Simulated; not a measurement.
# Ba2CeSnO6 (Fm-3m): G0W0 against the exchange fraction of its start, part 2 of 2

Wanted: the sensitivity of G0W0 for Ba2CeSnO6 (Fm-3m) to the exact-exchange fraction.

G0W0 on a series of starts, plane waves, PAW. Known limits of the many-body steps: not at the basis limit; f levels unsure; no spin polarisation; f levels unsure; no spin-orbit coupling; coarse k mesh.

So far. Step 5 (Start PBE with 35 % exact exchange): Against the run with 2×2×2 mesh, 677 empty bands, screening to 150 eV, PAW set soft_1 files on PBE with 30 % exact exchange, the gap moves by +0.16 eV, while the start moved by +0.58 eV.

In doubt: one-shot GW on d or f shells is unsure, so the values of those runs are not to be relied on; masses and optical values from hybrid runs of this build are listed as unsure, which bears on the screening that GW takes from such a start.

## 6. Start PBE with 40 % exact exchange

This step: G0W0 on PBE with a share 0.4 of exact exchange, plane waves, PAW; PAW set soft_1.

Contents of input.yaml:

```yaml
crystal:
  lattice:
    - [0.0, 4.32948904, 4.32948904]
    - [4.32948904, 0.0, 4.32948904]
    - [4.32948904, 4.32948904, 0.0]
  atoms:
    - { symbol: Ba, position: [0.25, 0.25, 0.25] }
    - { symbol: Ba, position: [0.75, 0.75, 0.75] }
    - { symbol: Ce, position: [0.0, 0.0, 0.0] }
    - { symbol: Sn, position: [0.5, 0.5, 0.5] }
    - { symbol: O, position: [0.74212518, 0.25787482, 0.25787482] }
    - { symbol: O, position: [0.25787482, 0.74212518, 0.74212518] }
    - { symbol: O, position: [0.25787482, 0.74212518, 0.25787482] }
    - { symbol: O, position: [0.74212518, 0.25787482, 0.74212518] }
    - { symbol: O, position: [0.25787482, 0.25787482, 0.74212518] }
    - { symbol: O, position: [0.74212518, 0.74212518, 0.25787482] }
kpoints:
  mp_grid: { grid: [2, 2, 2] }
hamiltonian:
  xc: { exchange: pbe, correlation: pbe, exx: { coeff: 0.4 } }
  pseudopotentials: { kind: paw, paw: { folder: soft_1 } }
scf:
  occupations: { method: fixed }
gw:
  n_empty_bands: 677
  ecut_chi: 150.0
  qp_bands: [v3, c3]
  qp_kpoints: band_edges
  screening: { model: contour_deformation }
```

The run is started by

```console
dft run input.yaml --threads 2 --pin off --max-ram 92160MiB --backend cuda --events-out ev --progress --plain --runs-dir out --devices 1 --max-vram 13GiB
```

Numbers of over 12 decimals in the logs are rounded to 6 here.

Log:

```text
GPUs: using 1 of 1 available (devices: 1).
[...]
GPU FFT provider: cuFFT
GPU libraries: cuBLAS 13.8.2, cuFFT 12.4.0, cuSOLVER 12.3.4
Crystal: 10 atoms, lattice volume = 162.308 Å³
Basis set: ecut = 420 eV, 3143 PW (Γ)
Bands: 51, of which v1, the nominal top of the filled ones, is band 41 counted from 1 (40 counted from 0)
Symmetry: 48 space group operations
[...]
k-points: 3 of 8
[...]
1    39      6.0124   -25.0612     3.8075   -22.1494  0.8039     6.9022     6.9081  root
     1    40      6.4804   -26.7157     3.1492   -24.5260  0.8141     7.4344     7.4400  root
[...]
2    41      6.5659   -25.5084     3.7484   -22.6837  0.8057     7.4837     7.4896  root
     2    42     13.4147   -21.6354    -8.8919   -31.1072  0.7262    14.0007    13.9946  root
     2    43     13.5462   -22.5431    -8.7025   -31.8847  0.7267    14.1927    14.1853  root
     2    44     13.5462   -22.5431    -8.7025   -31.8847  0.7267    14.1927    14.1853  root
[key lines of the parts left out:]
Free energy (F): -27936.408432 eV
Fermi energy:    6.603367 eV
```

It took 44 s on 1 × NVIDIA H100 80GB HBM3 (shared by 6 runs) with 2 threads of AMD EPYC 7R13 (Zen 3), shared host; peak memory 1.5 GiB.

This step gave:

```
bands summed                                 : 718
RPA ε∞ on this mesh (eigenvalues)            : 3.128, 3.128, 3.128
plane waves in the screening matrix          : 645
G0W0 gap on the mesh                         : 6.455 eV
k of the valence top                         : 0, 0, 0
k of the conduction bottom                   : 0, 0, -0.5
starting gap on the mesh                     : 6.696 eV
least direct G0W0 gap on the computed points : 6.471 eV
```

Against the run with 2×2×2 mesh, 677 empty bands, screening to 150 eV, PAW set soft_1 files on PBE with 35 % exact exchange, the gap moves by +0.15 eV, while the start moved by +0.60 eV.

## 7. Start PBE with 60 % exact exchange

This step: G0W0 on PBE with a share 0.6 of exact exchange, plane waves, PAW; PAW set soft_1.

Edit input.yaml of step 6 so:

```diff
@@ -19,3 +19,3 @@
 hamiltonian:
-  xc: { exchange: pbe, correlation: pbe, exx: { coeff: 0.4 } }
+  xc: { exchange: pbe, correlation: pbe, exx: { coeff: 0.6 } }
   pseudopotentials: { kind: paw, paw: { folder: soft_1 } }
```

Log:

```text
GPUs: using 1 of 1 available (devices: 1).
[...]
GPU FFT provider: cuFFT
GPU libraries: cuBLAS 13.8.2, cuFFT 12.4.0, cuSOLVER 12.3.4
Crystal: 10 atoms, lattice volume = 162.308 Å³
Basis set: ecut = 420 eV, 3143 PW (Γ)
Bands: 51, of which v1, the nominal top of the filled ones, is band 41 counted from 1 (40 counted from 0)
Symmetry: 48 space group operations
[...]
k-points: 3 of 8
[...]
1    39      4.7366   -25.0678     3.3304   -23.5935  0.8324     6.5754     6.5927  root
     1    40      5.2754   -26.7990     2.9052   -25.7050  0.8413     7.0726     7.0866  root
[...]
2    41      5.3226   -25.5369     3.3783   -24.0354  0.8332     7.1823     7.1994  root
     2    42     14.8585   -20.8803    -7.3829   -27.6641  0.7879    14.2630    14.2593  root
     2    43     14.9959   -22.0780    -7.1065   -28.7038  0.7907    14.5176    14.5153  root
     2    44     15.0036   -21.9580    -7.3435   -28.7691  0.7863    14.4741    14.4712  root
[key lines of the parts left out:]
Free energy (F): -27947.592366 eV
Fermi energy:    5.357048 eV
```

The job ended after 47 s (1 × NVIDIA H100 80GB HBM3 (shared by 6 runs) with 2 threads; peak memory 1.6 GiB; 54 s of CPU time).

This step gave:

```
bands summed                                 : 718
RPA ε∞ on this mesh (eigenvalues)            : 2.717, 2.717, 2.717
plane waves in the screening matrix          : 645
G0W0 gap on the mesh                         : 7.012 eV
k of the valence top                         : 0, 0, 0
k of the conduction bottom                   : 0, 0, -0.5
starting gap on the mesh                     : 9.335 eV
least direct G0W0 gap on the computed points : 7.032 eV
```

Against the run with 2×2×2 mesh, 677 empty bands, screening to 150 eV, PAW set soft_1 files on PBE with 40 % exact exchange, the gap moves by +0.56 eV, while the start moved by +2.64 eV.

## 8. Start Hartree-Fock

This step: G0W0 on Hartree-Fock, plane waves, PAW; PAW set soft_1.

Edit input.yaml of step 7 so:

```diff
@@ -19,3 +19,3 @@
 hamiltonian:
-  xc: { exchange: pbe, correlation: pbe, exx: { coeff: 0.6 } }
+  xc: hf
   pseudopotentials: { kind: paw, paw: { folder: soft_1 } }
```

Log:

```text
GPUs: using 1 of 1 available (devices: 1).
[...]
GPU FFT provider: cuFFT
GPU libraries: cuBLAS 13.8.2, cuFFT 12.4.0, cuSOLVER 12.3.4
Crystal: 10 atoms, lattice volume = 162.308 Å³
Basis set: ecut = 420 eV, 3143 PW (Γ)
Bands: 51, of which v1, the nominal top of the filled ones, is band 41 counted from 1 (40 counted from 0)
Symmetry: 48 space group operations
[...]
k-points: 3 of 8
[...]
1    39      3.5479   -25.1636     2.9150   -25.1137  0.8734     6.3892     6.4130  root
     1    40      4.2291   -27.0013     2.6454   -26.9368  0.8799     6.7932     6.8101  root
[...]
2    41      4.1497   -25.6316     2.9305   -25.5797  0.8736     7.0049     7.0283  root
     2    42     19.1917   -12.2436    -3.2546   -12.3133  0.9043    16.0251    16.0068  root
     2    43     19.8336   -16.6842    -4.7843   -16.6952  0.8783    15.1341    15.0602  root
     2    44     19.9080    -8.5265    -3.3576    -8.5635  0.9042    16.6115    16.5873  root
[key lines of the parts left out:]
Free energy (F): -27599.048094 eV
Fermi energy:    4.229054 eV
```

Wall time 60 s (1 × NVIDIA H100 80GB HBM3 (shared by 6 runs) with 2 threads); peak memory 1.6 GiB.

Numbers from this step:

```
bands summed                                 : 718
RPA ε∞ on this mesh (eigenvalues)            : 2.198, 2.198, 2.198
plane waves in the screening matrix          : 645
G0W0 gap on the mesh                         : 7.988 eV
k of the valence top                         : 0, 0, 0
k of the conduction bottom                   : 0, -0.5, -0.5
starting gap on the mesh                     : 14.09 eV
least direct G0W0 gap on the computed points : 8.032 eV
```

Against the run with 2×2×2 mesh, 677 empty bands, screening to 150 eV, PAW set soft_1 files on PBE with 60 % exact exchange, the gap moves by +0.98 eV, while the start moved by +4.76 eV.

## 9. The series

All with 2×2×2 mesh, 677 empty bands, screening to 150 eV, PAW set soft_1 files. The hybrids mix exact exchange into PBE; the row at zero is PBE, and that at one is Hartree-Fock, without correlation. Times are wall times on 1 × NVIDIA H100 80GB HBM3 (shared by 6 runs) with 2 threads of AMD EPYC 7R13 (Zen 3), shared host, good to a factor of about two.

```
exact-exchange fraction  starting gap (eV)  G0W0 gap (eV)  shift (eV)  mean RPA ε∞  time
                      0               2.23           4.73       +2.50         4.90  12 s
                    0.1               3.29           5.34       +2.05         4.25  53 s
                    0.3               5.51           6.14       +0.63         3.41  48 s
                   0.35               6.09           6.30       +0.21         3.26  49 s
                    0.4               6.70           6.45       −0.24         3.13  44 s
                    0.6               9.34           7.01       −2.32         2.72  47 s
                      1              14.09           7.99       −6.11         2.20  60 s
```

How the two edges are built up, in eV (the quasiparticle level is the starting level plus Σx plus Σc less Vxc):

```
         run               edge  start      Σx      Σc     Vxc     Z     QP
         PBE        valence top   8.77  -26.49    3.81  -22.33  0.73   8.41
         PBE  conduction bottom  11.17  -22.47  -12.89  -37.35  0.57  13.15
Hartree-Fock        valence top   4.18  -25.71    2.94  -25.66  0.87   7.07
Hartree-Fock  conduction bottom  19.83  -16.68   -4.78  -16.70  0.88  15.06
```

For a hybrid start, Vxc holds its share of exact exchange. Where G0W0 reorders the edges (PBE and Hartree-Fock), the two states listed lie further apart at the start than the starting gap.

## 10. Results

- PBE: start 2.23 eV, G0W0 4.73 eV
- PBE with 10 % exact exchange: start 3.29 eV, G0W0 5.34 eV
- PBE with 30 % exact exchange: start 5.51 eV, G0W0 6.14 eV
- PBE with 35 % exact exchange: start 6.09 eV, G0W0 6.30 eV
- PBE with 40 % exact exchange: start 6.70 eV, G0W0 6.45 eV
- PBE with 60 % exact exchange: start 9.34 eV, G0W0 7.01 eV
- Hartree-Fock: start 14.09 eV, G0W0 7.99 eV
- known limits: not at the basis limit; f levels unsure; no spin polarisation; f levels unsure; no spin-orbit coupling; coarse k mesh

From 0 to 1 the starting gap changes by +11.86 eV and the G0W0 gap by +3.26 eV, while the mean ε∞ goes from 4.90 to 2.20. Bands and cutoff are finite, so the gap is not at the basis limit. The miss can reach some tenths of an eV and take either sign; the mesh is an error of its own. The 2×2×2 mesh is coarse for this cell (its supercell is 12 Å along the shortest edge). The RPA ε∞ on it, from the PBE start, is 4.90; such meshes misread the long-range screening, most where the gap is narrow. The program warns that the mesh is coarse for exact exchange, which bears on the hybrid start's gap. Empty 4f levels lie among the conduction bands. Their place in the start is unsure; it enters the screening, and the edge itself where they lie low. The runs have no spin polarisation. For a closed low-spin shell that is the natural state; where a d or f shell is open it is a constraint, and the gap is then not the crystal's own. The compound holds f electrons or empty f levels, where one-shot G0W0 is unsure. The many-body steps are scalar-relativistic: spin-orbit coupling is not in them. The program marks a band-edge row as in doubt, so the gap is less sure than its digits.

[Paths, hosts, dates, memory and timing lines, banners, echoed tables and standing remarks are left out of the program output.]

[Logs are printed without paths, hosts, clocks, repeated set-up lines and the standing remarks that a program may print on its own settings, such as how far it seeks lower states.]

[Runs of the session that timed out or met a known fault of the program may be left out.]

[Cells called generated may have been cut or substituted from an entry of the Crystallography Open Database or the Materials Project.]

[Hosts, paths, dates, database ids (printed as entryN), source tags and the programs' standing remarks are cut or masked in the printed files.]
